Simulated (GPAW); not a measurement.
Entries from a set of simulations; values are calculated unless marked as measured.

## SrO: optical spectrum from first principles

Symmetry: Fm-3m, No. 225, cubic system. The conventional cell has a = 5.133 Å, b = 5.133 Å, c = 5.133 Å, α = 90.00°, β = 90.00°, γ = 90.00°. Sr has 6 O at 2.57 Å nearest. Nearest to O lie 6 Sr at 2.57 Å. Farther neighbours and most contacts between anions are not listed.

- method: DFT, LDA, plane-wave PAW (GPAW data sets), scalar-relativistic, RPA, optical limit (and 2 further levels or steps)
- program: GPAW 26.7.0
- settings of one run: response mesh 16×16×16, line width 0.2 eV, local field cutoff 30 eV, cutoff 400 eV, RPA kernel
- cost: 3 runs, 81 s in all on 1 thread of Arm Neoverse V1, shared host (the runs of this entry)
- notes: The database entry behind the starting cell differs from later determinations by our own check (about 0.5 % short). In this version of GPAW the matrix elements of the optical limit are incomplete, which can lower ε − 1 by up to a tenth where first-row anions or d states rule, and shift it by more in d metals. Excitons and phonon-assisted transitions are missing; LDA gaps are as a rule too small, which pulls the onset down and ε∞ up. Distinct maxima of Im ε, read by a parabola through the highest points, lie at 7.61 eV (3.4), 9.35 eV (4.6), 13.31 eV (1.8) and 18.65 eV (0.97).
- electronic dielectric constant ε∞, mean over x, y and z (by symmetry where fewer were run) (RPA): 3.77
- main peak of Im epsilon, first axis: 9.35 eV
- centre of weight of the strongest loss peak in the window, first axis: 14.9 eV

At this level (LDA, RPA) SrO has ε∞ = 3.77 and n = 1.95 at 1550 nm, and Im ε peaks at 9.4 eV. On the mesh the gap is 3.17 eV and the least direct gap 3.29 eV, so on this mesh the band edges lie at different points.

[Hosts, paths, dates, database ids (printed as entryN), source tags and the programs' standing remarks are cut or masked in the printed files.]
